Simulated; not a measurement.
Entries from a set of simulations; values are calculated unless marked as measured.

### The energy per atom of SrB6 (Pm-3m)

It takes space group Pm-3m (No. 221, cubic). The conventional cell has a = 4.173 Å, b = 4.173 Å, c = 4.173 Å, α = 90.00°, β = 90.00°, γ = 90.00°. Nearest to Sr lie 24 B at 3.07 Å. Nearest to B lie 6 B at 1.69 to 2.48 Å and 4 Sr at 3.07 Å. Farther neighbours are not listed.

```
method                                                          : plane-wave PAW DFT, PBEsol; relaxation of a reference phase for chemical potentials; PAW set soft_1
program                                                         : unnamed code
settings                                                        : cutoff 420 eV, 9×9×9 k-mesh, smearing width 0.05 eV, PAW set soft 1
cost                                                            : 1 run, 7.5 s in all on 4 threads of Arm Neoverse N1, shared host (the runs of this entry)
formation energy from Sr (fcc) and B (alpha-rhombohedral (B12)) : -0.447 eV/atom
volume per atom, start and end                                  : 10.51 and 10.38 Å³
cell vectors at the end, lengths                                : 4.173, 4.173, 4.173 Å
```

The cell shrank by 1.3 % in volume. The energy per atom is on the program's own zero and has a meaning only in differences between runs alike.

[Logs are printed without paths, hosts, clocks, repeated set-up lines and the standing remarks that a program may print on its own settings, such as how far it seeks lower states.]

[Hosts, paths, dates, database ids (printed as entryN), source tags and the programs' standing remarks are cut or masked in the printed files.]
